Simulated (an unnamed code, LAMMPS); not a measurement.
**Molecular dynamics of glassy 22BaO-78TiO2 (mol %) (89 atoms)**

How do the atoms of glassy 22BaO-78TiO2 (mol %) (89 atoms) move, and what local order do they keep?

Calculated with the unnamed code; Kohn-Sham DFT, PBE, PAW (set soft_2), plane waves.

## (1) The structure

The cell holds 89 atoms: 7 Ba, 25 Ti and 57 O. Its edges and angles: a = 10.885 Å, b = 10.885 Å, c = 10.885 Å, α = 90.0°, β = 90.0°, γ = 90.0°. 89 atoms (7 Ba, 25 Ti, 57 O) placed at random at 4.2 g/cm³, melted at 4000 K for 10 ps at fixed volume with the Morse and Coulomb pair potential with partial charges (Pedone, Malavasi, Menziani, Cormack and Segre, J. Phys. Chem. B 110, 11780 (2006)). Quenched from 4000 K to 300 K at 100 K/ps and fixed volume, held 10 ps at zero pressure.

Limits known from the start: The quench rate of 100 K/ps far exceeds what a furnace or splat quench reaches, so expect more defects and frozen-in strain than in a real sample. The network of bonds at the start is that of the classical potential that made the cell, and needn't be the one that DFT or experiment would give. Only the Γ point is sampled, in a cell whose shortest periodic width is 11 Å. The levels lack spin–orbit coupling, which is large for the heavy elements here.

## (2) How the cell was made

A classical potential makes the cell.

This step: classical MD, Morse and Coulomb pair potential with partial charges (Pedone, Malavasi, Menziani, Cormack and Segre, J. Phys. Chem. B 110, 11780 (2006)) (LAMMPS 22 Jul 2025 - Update 4).

Input file in.lmp:

```
# melt-quench of Ba7Ti25O57
units metal
atom_style charge
boundary p p p
region box block 0 10.6653 0 10.6653 0 10.6653
create_box 3 box
mass 1 137.3270   # Ba
mass 2 47.8670   # Ti
mass 3 15.9990   # O
create_atoms 1 random 7 223876 NULL overlap 1.5 maxtry 2000
create_atoms 2 random 25 223883 NULL overlap 1.5 maxtry 2000
create_atoms 3 random 57 223890 NULL overlap 1.5 maxtry 2000
pair_style hybrid/overlay pedone 5.5 coul/long 8.0
pair_coeff * * coul/long
pair_coeff 1 3 pedone 0.065011 1.547596 3.393410 5   # Ba-O
pair_coeff 2 3 pedone 0.024235 2.254703 2.708943 1   # Ti-O
pair_coeff 3 3 pedone 0.042395 1.379316 3.618701 22   # O-O
set type 1 charge 1.2
set type 2 charge 2.4
set type 3 charge -1.2
kspace_style pppm 1.0e-4
neigh_modify delay 0 every 1 check yes
thermo_style custom step time temp pe press density
thermo_modify norm yes
timestep 0.002
thermo 100
min_style cg
minimize 1e-4 1e-4 200 2000
reset_timestep 0
velocity all create 4000 223877 mom yes dist gaussian
fix lim all nve/limit 0.05
fix lan all langevin 4000 4000 0.2 223878 zero yes
thermo 500
run 1000 post no
# [... 7 lines left out ...]
fix md all nvt temp 4000 300 0.2
run 18500 post no
unfix md
thermo 1666
fix md all npt temp 300 300 0.2 iso 0 0 2
run 5000 post no
unfix md
write_dump all custom glass.dump id type xs ys zs modify sort id
```

The run is started by

```bash
$ lmp -in in.lmp -log none -nocite
```

Numbers of over 12 decimals in the logs are rounded to 6 here.

Output:

```text
LAMMPS (22 Jul 2025 - Update 4)
Created orthogonal box = (0 0 0) to (10.6653 10.6653 10.6653)
Created 7 atoms
Created 25 atoms
Created 57 atoms
PPPM initialization ...
  G vector (1/distance) = 0.38442553
  grid = 12 12 12
  estimated relative force accuracy = 5.6093622e-05
   Step          Time           Temp          PotEng         Press         Density
         0   0              0              6.0530649      1295073.9      4.2019903
        83   0.166          0             -13.956449      50779.62       4.2019903
83 steps with 89 atoms
Minimization stats:
  Stopping criterion = energy tolerance
  Energy initial, next-to-last, final =
      6.05306487616331  -13.9552282470122  -13.9564491970532
  Force two-norm initial, final = 386.90834 2.1193452
  Iterations, force evaluations = 83 106
   Step          Time           Temp          PotEng         Press         Density
[... 7 lines left out ...]
      2499   4.998          3577.6729     -13.479396      131551.09      4.2019903
      3332   6.664          3738.258      -13.435343      157262.13      4.2019903
      4165   8.33           4144.8459     -13.429947      129564.35      4.2019903
      4998   9.996          4370.0778     -13.438591      126384.6       4.2019903
      5831   11.662         3833.6937     -13.403342      144416.55      4.2019903
[... 1 line left out ...]
5000 steps with 89 atoms
   Step          Time           Temp          PotEng         Press         Density
[... 12 lines left out ...]
18500 steps with 89 atoms
   Step          Time           Temp          PotEng         Press         Density
[... 1 line left out ...]
     24990   49.98          296.35709     -14.093392      606.86614      4.0248666
     26656   53.312         265.60812     -14.09136       1654.9617      3.9661987
     28322   56.644         333.57842     -14.092221      12255.47       4.0079941
     29500   59             327.82706     -14.094037      5972.9518      3.9526294
5000 steps with 89 atoms
```

## (3) Dynamics started at 400 K

Without a thermostat the total energy must stay constant, which tests forces and time step. The time step is 1.0 fs.

Input file input.yaml:

```yaml
crystal:
  lattice:
    - [10.88502, 0.0, 0.0]
    - [0.0, 10.88502, 0.0]
    - [0.0, 0.0, 10.88502]
  atoms:
    - { symbol: Ba, position: [0.14333, 0.10967, 0.88624] }
    - { symbol: Ba, position: [0.54721, 0.36149, 0.18802] }
    - { symbol: Ba, position: [0.26112, 0.79238, 0.42016] }
    - { symbol: Ba, position: [0.60695, 0.71486, 0.42739] }
    - { symbol: Ba, position: [0.75806, 0.05755, 0.71673] }
    - { symbol: Ba, position: [0.08775, 0.44584, 0.72672] }
    - { symbol: Ba, position: [0.97027, 0.9543, 0.26341] }
    - { symbol: Ti, position: [0.53098, 0.06191, 0.42516] }
    - { symbol: Ti, position: [0.30067, 0.48438, 0.39796] }
    - { symbol: Ti, position: [0.58917, 0.75322, 0.83434] }
    - { symbol: Ti, position: [0.42215, 0.97371, 0.70194] }
    - { symbol: Ti, position: [0.75399, 0.65413, 0.12369] }
    - { symbol: Ti, position: [0.36465, 0.37598, 0.93693] }
    - { symbol: Ti, position: [0.23364, 0.71326, 0.7779] }
    - { symbol: Ti, position: [0.43261, 0.65761, 0.11674] }
    - { symbol: Ti, position: [0.09877, 0.67027, 0.07655] }
    - { symbol: Ti, position: [0.97616, 0.81587, 0.61449] }
    - { symbol: Ti, position: [0.80204, 0.5702, 0.61744] }
    - { symbol: Ti, position: [0.8307, 0.16448, 0.03403] }
    - { symbol: Ti, position: [0.61295, 0.94549, 0.1879] }
    - { symbol: Ti, position: [0.2778, 0.91202, 0.11605] }
    - { symbol: Ti, position: [0.08275, 0.34017, 0.10657] }
    - { symbol: Ti, position: [0.48887, 0.10616, 0.96622] }
    - { symbol: Ti, position: [0.02659, 0.13306, 0.54164] }
    - { symbol: Ti, position: [0.4707, 0.51625, 0.67584] }
    - { symbol: Ti, position: [0.71809, 0.41191, 0.87041] }
    - { symbol: Ti, position: [0.33879, 0.25205, 0.61843] }
    - { symbol: Ti, position: [0.99305, 0.62519, 0.35878] }
    - { symbol: Ti, position: [0.65279, 0.3135, 0.54343] }
    - { symbol: Ti, position: [0.85121, 0.2683, 0.3175] }
    - { symbol: Ti, position: [0.26283, 0.17017, 0.32118] }
    - { symbol: Ti, position: [0.8887, 0.85311, 0.93548] }
    - { symbol: O, position: [0.56746, 0.88026, 0.73099] }
    - { symbol: O, position: [0.652, 0.95281, 0.35582] }
    - { symbol: O, position: [0.08056, 0.5081, 0.10222] }
    - { symbol: O, position: [0.67394, 0.48735, 0.55533] }
    - { symbol: O, position: [0.35836, 0.01239, 0.00997] }
    - { symbol: O, position: [0.32162, 0.85102, 0.75458] }
    - { symbol: O, position: [0.61959, 0.14447, 0.52964] }
    - { symbol: O, position: [0.14499, 0.54543, 0.3907] }
    - { symbol: O, position: [0.33594, 0.34689, 0.31006] }
    - { symbol: O, position: [0.32987, 0.57274, 0.75478] }
    - { symbol: O, position: [0.40067, 0.51536, 0.02925] }
    - { symbol: O, position: [0.72558, 0.26788, 0.96263] }
    - { symbol: O, position: [0.47592, 0.85458, 0.19719] }
    - { symbol: O, position: [0.61249, 0.02821, 0.041] }
    - { symbol: O, position: [0.11768, 0.92536, 0.06034] }
    - { symbol: O, position: [0.0127, 0.77122, 0.45944] }
    - { symbol: O, position: [0.45777, 0.94067, 0.52514] }
    - { symbol: O, position: [0.49557, 0.73961, 0.9634] }
    - { symbol: O, position: [0.59907, 0.61255, 0.17167] }
    - { symbol: O, position: [0.92022, 0.54778, 0.50069] }
    - { symbol: O, position: [0.33304, 0.32007, 0.7786] }
    - { symbol: O, position: [0.46195, 0.25834, 0.99764] }
    - { symbol: O, position: [0.2353, 0.3426, 0.53254] }
    - { symbol: O, position: [0.07722, 0.72081, 0.23528] }
    - { symbol: O, position: [0.96234, 0.35974, 0.23826] }
    - { symbol: O, position: [0.70676, 0.3151, 0.37358] }
    - { symbol: O, position: [0.1547, 0.68262, 0.91682] }
    - { symbol: O, position: [0.86709, 0.01725, 0.97289] }
    - { symbol: O, position: [0.27664, 0.75011, 0.1013] }
    - { symbol: O, position: [0.73528, 0.82102, 0.14517] }
    - { symbol: O, position: [0.84483, 0.62439, 0.26939] }
    - { symbol: O, position: [0.5698, 0.64553, 0.71265] }
    - { symbol: O, position: [0.48558, 0.34261, 0.58965] }
    - { symbol: O, position: [0.38576, 0.15341, 0.43744] }
    - { symbol: O, position: [0.3905, 0.55726, 0.52524] }
    - { symbol: O, position: [0.81996, 0.72911, 0.61663] }
    - { symbol: O, position: [0.72751, 0.29847, 0.69569] }
    - { symbol: O, position: [0.20458, 0.34475, 0.97595] }
    - { symbol: O, position: [0.27599, 0.99966, 0.25986] }
    - { symbol: O, position: [0.9509, 0.86151, 0.78573] }
    - { symbol: O, position: [0.97298, 0.24886, 0.01591] }
    - { symbol: O, position: [0.48585, 0.08649, 0.805] }
    - { symbol: O, position: [0.03309, 0.20968, 0.67963] }
    - { symbol: O, position: [0.11418, 0.71993, 0.6663] }
    - { symbol: O, position: [0.54967, 0.44239, 0.82239] }
    - { symbol: O, position: [0.8217, 0.1616, 0.19814] }
    - { symbol: O, position: [0.97245, 0.98194, 0.56506] }
    - { symbol: O, position: [0.90154, 0.19716, 0.45414] }
    - { symbol: O, position: [0.3715, 0.59708, 0.28643] }
    - { symbol: O, position: [0.31624, 0.09668, 0.66265] }
    - { symbol: O, position: [0.5358, 0.11216, 0.25497] }
    - { symbol: O, position: [0.93476, 0.72808, 0.0355] }
    - { symbol: O, position: [0.74308, 0.52305, 0.00271] }
    - { symbol: O, position: [0.7401, 0.79475, 0.89023] }
    - { symbol: O, position: [0.16883, 0.21963, 0.18984] }
    - { symbol: O, position: [0.82982, 0.50787, 0.7673] }
    - { symbol: O, position: [0.13838, 0.12174, 0.42783] }
kpoints:
  mp_grid: { grid: [1, 1, 1] }
hamiltonian:
  xc: pbe
scf:
  occupations: { method: fixed }
output:
  forces: true
md:
  timestep: 1.0
  n_steps: 169
  ensemble: nve
  temperature: 400
  initial_velocities: maxwell_boltzmann
  seed: 2586
```

The run is started by

```bash
$ dft run input.yaml --threads 4 --pin off --max-ram 8192MiB --backend cpu --events-out ev --progress --plain --runs-dir out
```

Output:

```text
Warning: md: disabling space-group detection — thermal motion breaks the input geometry's symmetry, so no spatial operation reduces the k-mesh or symmetrises the density; time reversal is kept, so that k and −k are solved as one point where they differ and the mesh holds both, and exact exchange and, on two spinor components, a DFT+U term hold to it where the run has them: [...]
Engine: dft, aarch64-unknown-linux-gnu
Pseudopotentials: kind: paw
Pseudopotential: Ba, paw, valence charge 10, recommended cutoff 420 eV (normal), Ba.paw
Pseudopotential: Ti, paw, valence charge 12, recommended cutoff 420 eV (normal), Ti.paw
Pseudopotential: O, paw, valence charge 6, recommended cutoff 420 eV (normal), O.paw
[... 5 lines on functional and potentials left out ...]
Crystal: 89 atoms, lattice volume = 1289.697 Å³
Basis set: ecut = 420 eV, 25269 PW (Γ), exchange–correlation on 150×150×150 points (8 copies of the dense FFT grid, shifted against one another)
Bands: 445, of which v1, the nominal top of the filled ones, is band 356 counted from 1 (355 counted from 0)
Symmetry: 1 space group operations
k-points: 1
[... 7 lines on functional and potentials left out ...]
Initial density: superposition of atomic densities (neutral atoms: chi_scale 0, normalization atom), corrected by the library's trained network
Initial wavefunctions: pseudopotential atomic-orbital guess
Functional: x = pbe(κ = 0.804, μ = 0.219515), c = pbe(β = 0.066725)
SCF iter   1: F=—  HF=-136600.929678 eV  |F-HF|=—  |Δ(HF+E_count)|=         —  Δρ=4.04e-3  dr2=2.20e-1  ethr=1.77e-3  ⟨swp⟩=5.0  Hψ=1428  notcnv=0  defer=81
preconditioner: auto → Resta (q_TF=auto, 2.471 Å⁻¹)  ε∞=5.9  [insulator: Δε(μ)=2.134 eV  Ē_g=10.422 eV  n_scr=340 (ndim 8)  ℏωp=23.1 eV  f_vac=0.092  ε∞_Penn≈5.9]
SCF iter   2: F=—  HF=-136600.911088 eV  |F-HF|=—  |Δ(HF+E_count)|=   1.86e-2  Δρ=2.21e-3  dr2=4.93e-2  ethr=3.09e-5  ⟨swp⟩=3.0  Hψ=675  notcnv=0  defer=87
SCF iter   3: F=—  HF=-136600.911602 eV  |F-HF|=—  |Δ(HF+E_count)|=   5.14e-4  Δρ=1.12e-3  dr2=2.03e-2  ethr=6.93e-6  ⟨swp⟩=3.0  Hψ=565  notcnv=0  defer=87
SCF iter   4: F=—  HF=-136600.911696 eV  |F-HF|=—  |Δ(HF+E_count)|=   9.35e-5  Δρ=4.28e-4  dr2=3.64e-3  ethr=2.84e-6  ⟨swp⟩=3.0  Hψ=725  notcnv=0  defer=87
SCF iter   5: F=—  HF=-136600.911606 eV  |F-HF|=—  |Δ(HF+E_count)|=   8.97e-5  Δρ=2.26e-4  dr2=8.48e-4  ethr=5.11e-7  ⟨swp⟩=2.0  Hψ=710  notcnv=0  defer=87
SCF iter   6: F=—  HF=-136600.911658 eV  |F-HF|=—  |Δ(HF+E_count)|=   5.18e-5  Δρ=1.31e-4  dr2=2.40e-4  ethr=1.19e-7  ⟨swp⟩=2.0  Hψ=567  notcnv=0  defer=87
SCF iter   7: F=—  HF=-136600.911718 eV  |F-HF|=—  |Δ(HF+E_count)|=   6.01e-5  Δρ=5.34e-5  dr2=4.27e-5  ethr=3.37e-8  ⟨swp⟩=2.0  Hψ=568  notcnv=0  defer=83
SCF iter   8: F=—  HF=-136600.909313 eV  |F-HF|=—  |Δ(HF+E_count)|=   2.40e-3  Δρ=2.69e-5  dr2=1.09e-5  ethr=6.00e-9  ⟨swp⟩=2.0  Hψ=799  notcnv=0  defer=83
SCF iter   9: F=—  HF=-136600.909318 eV  |F-HF|=—  |Δ(HF+E_count)|=   5.05e-6  Δρ=1.46e-5  dr2=3.64e-6  ethr=1.53e-9  ⟨swp⟩=2.0  Hψ=721  notcnv=0  defer=83
SCF iter  10: F=—  HF=-136600.909319 eV  |F-HF|=—  |Δ(HF+E_count)|=   1.18e-6  Δρ=8.81e-6  dr2=1.27e-6  ethr=5.12e-10  ⟨swp⟩=2.0  Hψ=718  notcnv=0  defer=83
SCF iter  11: F=—  HF=-136600.909320 eV  |F-HF|=—  |Δ(HF+E_count)|=   1.99e-7  Δρ=3.44e-6  dr2=1.90e-7  ethr=1.78e-10  ⟨swp⟩=2.0  Hψ=718  notcnv=0  defer=83
SCF iter  12: F=-136600.909320 eV  HF=-136600.909320 eV  |F-HF|=1.69e-8  |Δ(HF+E_count)|=   1.14e-7  Δρ=2.03e-6  dr2=6.44e-8  ethr=1.25e-11  ⟨swp⟩=4.0  Hψ=1517  notcnv=0
SCF 1 converged in 12 iterations: F = -136600.909320 eV  dr2 = 6.44e-8
[... from here on, the SCF cycles and remarks between the steps are left out, and one step in 2 is shown ...]
md step     0: t =     0.00 fs  T =   400.0 K  F+E_penalty+E_count = -136600.90931976 eV  E_kin = 4.549952 eV  conserved = -136596.35936780 eV  (12 SCF iters)
md step     1: t =     1.00 fs  T =   396.1 K  F+E_penalty+E_count = -136600.86499469 eV  E_kin = 4.505852 eV  conserved = -136596.35914304 eV  (10 SCF iters)
md step     3: t =     3.00 fs  T =   405.6 K  F+E_penalty+E_count = -136600.97369001 eV  E_kin = 4.614078 eV  conserved = -136596.35961187 eV  (10 SCF iters)
md step     5: t =     5.00 fs  T =   435.3 K  F+E_penalty+E_count = -136601.31246806 eV  E_kin = 4.951390 eV  conserved = -136596.36107829 eV  (4 SCF iters)
md step     7: t =     7.00 fs  T =   477.0 K  F+E_penalty+E_count = -136601.78889000 eV  E_kin = 5.425966 eV  conserved = -136596.36292352 eV  (4 SCF iters)
md step     9: t =     9.00 fs  T =   520.5 K  F+E_penalty+E_count = -136602.28507098 eV  E_kin = 5.920561 eV  conserved = -136596.36451016 eV  (4 SCF iters)
md step    11: t =    11.00 fs  T =   556.6 K  F+E_penalty+E_count = -136602.69705032 eV  E_kin = 6.331588 eV  conserved = -136596.36546240 eV  (5 SCF iters)
md step    13: t =    13.00 fs  T =   579.7 K  F+E_penalty+E_count = -136602.95920676 eV  E_kin = 6.593477 eV  conserved = -136596.36572994 eV  (4 SCF iters)
md step    15: t =    15.00 fs  T =   587.7 K  F+E_penalty+E_count = -136603.05005419 eV  E_kin = 6.684610 eV  conserved = -136596.36544420 eV  (4 SCF iters)
md step    17: t =    17.00 fs  T =   582.0 K  F+E_penalty+E_count = -136602.98467883 eV  E_kin = 6.619860 eV  conserved = -136596.36481891 eV  (3 SCF iters)
md step    19: t =    19.00 fs  T =   565.9 K  F+E_penalty+E_count = -136602.80144644 eV  E_kin = 6.437389 eV  conserved = -136596.36405722 eV  (3 SCF iters)
md step    21: t =    21.00 fs  T =   543.8 K  F+E_penalty+E_count = -136602.54888370 eV  E_kin = 6.185572 eV  conserved = -136596.36331166 eV  (5 SCF iters)
md step    23: t =    23.00 fs  T =   519.7 K  F+E_penalty+E_count = -136602.27447948 eV  E_kin = 5.911742 eV  conserved = -136596.36273769 eV  (4 SCF iters)
md step    25: t =    25.00 fs  T =   496.9 K  F+E_penalty+E_count = -136602.01430256 eV  E_kin = 5.651839 eV  conserved = -136596.36246400 eV  (4 SCF iters)
[...]
md step   161: t =   161.00 fs  T =   505.1 K  F+E_penalty+E_count = -136602.10990398 eV  E_kin = 5.745873 eV  conserved = -136596.36403123 eV  (5 SCF iters)
md step   163: t =   163.00 fs  T =   509.9 K  F+E_penalty+E_count = -136602.16435576 eV  E_kin = 5.800142 eV  conserved = -136596.36421362 eV  (4 SCF iters)
md step   165: t =   165.00 fs  T =   507.8 K  F+E_penalty+E_count = -136602.14028295 eV  E_kin = 5.776335 eV  conserved = -136596.36394786 eV  (4 SCF iters)
md step   167: t =   167.00 fs  T =   500.3 K  F+E_penalty+E_count = -136602.05445964 eV  E_kin = 5.691142 eV  conserved = -136596.36331720 eV  (3 SCF iters)
md step   169: t =   169.00 fs  T =   490.8 K  F+E_penalty+E_count = -136601.94552601 eV  E_kin = 5.582937 eV  conserved = -136596.36258948 eV  (10 SCF iters)
SCF converged after 10 iterations
Free energy (F): -136601.945526 eV
Harris-Foulkes:  -136601.945526 eV  (|F-HF|=4.10e-9)
Internal energy: -136601.945526 eV  (E = F + TS)
E sigma→0 (E₀):  -136601.945526 eV
Fermi energy:    6.400983 eV
--- Per-component energies (eV) ---
  E_band       = -6579.776428
  E_kinetic    = 17971.808639
  E_local      = -59093.263049  (includes V_loc(G=0)·N_el)
  E_nonlocal   = 3221.809465
  E_hartree    = 23593.983819
  E_xc         = -7843.944659
  E_vxc        = -9394.085585  (∫ρ·V_xc dr)
  E_paw        = -71726.261213  (= ΣΔE_a)
  E_vpaw       = -6474.152806  (= ΣTr[D̂ρ^β])
  E_aug_tail   = 0.141764  (compensation charges beyond the density's cutoff)
  E_ewald      = -42726.220292
  E_smearing   = -0.000000  (= −TS)
  E_closure    = -0.000000  (closes the sum)
  Σ components = -136601.945526   (vs F -136601.945526, Δ=0.00e0)
--- Forces (eV/Å), atoms counted from 1 ---
  atom   1  Ba    -0.42620195    -0.19498412    -0.15906908
  atom   2  Ba    -0.06156893    -0.46600437     0.10320714
  atom   3  Ba     0.33663503     0.80384468    -0.11630858
  atom   4  Ba     0.29738433     1.22904646    -0.82912533
  atom   5  Ba     0.38959600     0.15898220    -0.12776078
  atom   6  Ba    -0.05102423     0.12325785    -0.40332947
  atom   7  Ba    -0.25858857     0.33163217    -0.22971950
  atom   8  Ti    -1.46992819    -1.54156135    -1.65721772
  atom   9  Ti     0.14615033     0.32514978     0.79159709
  atom  10  Ti    -0.21280777    -0.64773139    -0.33866119
  atom  11  Ti    -0.68226902     1.48220819    -0.81291606
  atom  12  Ti     0.89220277     1.16661053     2.57546012
  atom  13  Ti    -0.32160561    -1.17693178    -0.50632796
  atom  14  Ti    -0.99352348    -1.49712551    -0.86183213
[...]
atom  88  O     -1.25531015     0.37672898    -0.15024424
  atom  89  O     -0.95235847    -0.66669935     0.11871951
  max |Σ_I F_I| component: 8.66e-5 eV/Å
--- MD trajectory: 169 steps, t = 0.0 → 169.0 fs ---
  final state: T = 490.8 K   F+E_penalty+E_count = -136601.94552601 eV   E_kin = 5.582937 eV
  conserved energy: peak-to-peak 6.587e-3 eV (7.401e-5 eV/atom) over 169.0 fs
```

Elapsed: 36 min, on 4 threads of Arm Neoverse V1, shared host; peak memory 2 GiB; 2.3 h of CPU time.

The program notes that it switched symmetry off.

The trajectory, sampled:

```csv
time (fs),T (K),potential (meV/atom),conserved (meV/atom)
0.0,400,0.0,0.00
11.0,557,-20.1,-0.07
23.0,520,-15.3,-0.04
34.0,422,-2.8,-0.03
45.0,429,-3.7,-0.03
56.0,499,-12.7,-0.05
68.0,469,-8.9,-0.04
79.0,455,-7.1,-0.04
90.0,466,-8.5,-0.04
101.0,493,-11.9,-0.04
113.0,476,-9.8,-0.04
124.0,456,-7.2,-0.03
135.0,475,-9.6,-0.05
146.0,449,-6.2,-0.04
158.0,488,-11.3,-0.04
169.0,491,-11.6,-0.04
```

Mean square displacement from the first frame to the last: Ba 0.056 Å², Ti 0.032 Å², O 0.080 Å².

The mean square displacement by time lag:

```csv
time lag (fs),Ba (Å²),O (Å²),Ti (Å²)
1.0,6.9e-6,7.8e-5,2.3e-5
4.0,1.1e-4,0.00124,3.6e-4
8.0,4.3e-4,0.00481,0.00141
11.0,8.1e-4,0.00880,0.00259
15.0,0.00150,0.0154,0.00458
18.0,0.00213,0.0209,0.00629
22.0,0.00314,0.0285,0.00875
25.0,0.00401,0.0341,0.0106
29.0,0.00530,0.0412,0.0131
32.0,0.00637,0.0460,0.0149
36.0,0.00792,0.0518,0.0171
39.0,0.00916,0.0556,0.0186
43.0,0.0109,0.0602,0.0205
46.0,0.0123,0.0633,0.0219
50.0,0.0142,0.0670,0.0236
53.0,0.0157,0.0695,0.0248
57.0,0.0178,0.0725,0.0263
60.0,0.0194,0.0745,0.0275
64.0,0.0216,0.0768,0.0290
67.0,0.0232,0.0785,0.0300
71.0,0.0254,0.0804,0.0314
74.0,0.0271,0.0818,0.0324
78.0,0.0292,0.0836,0.0336
81.0,0.0309,0.0850,0.0344
85.0,0.0330,0.0868,0.0353
```

Over the second half of 169 fs the temperature averages 474 K with swings of 17 K r.m.s. The conserved energy stays within 0.074 meV/atom, peak to peak. From first frame to last O has the largest mean square displacement, 0.080 Å² at the end; the farthest move is 0.55 Å. The mean temperature of 474 K lies well off the 400 K of the input: without a thermostat, the energy that the start releases heats the cell. The run spans 0.17 ps, too short for its means to be equilibrium values.

(Continued in part 2 of 2.)

[Logs are printed without paths, hosts, clocks, repeated set-up lines and the standing remarks that a program may print on its own settings, such as how far it seeks lower states.]

[Hosts, paths, dates, database ids (printed as entryN), source tags and the programs' standing remarks are cut or masked in the printed files.]
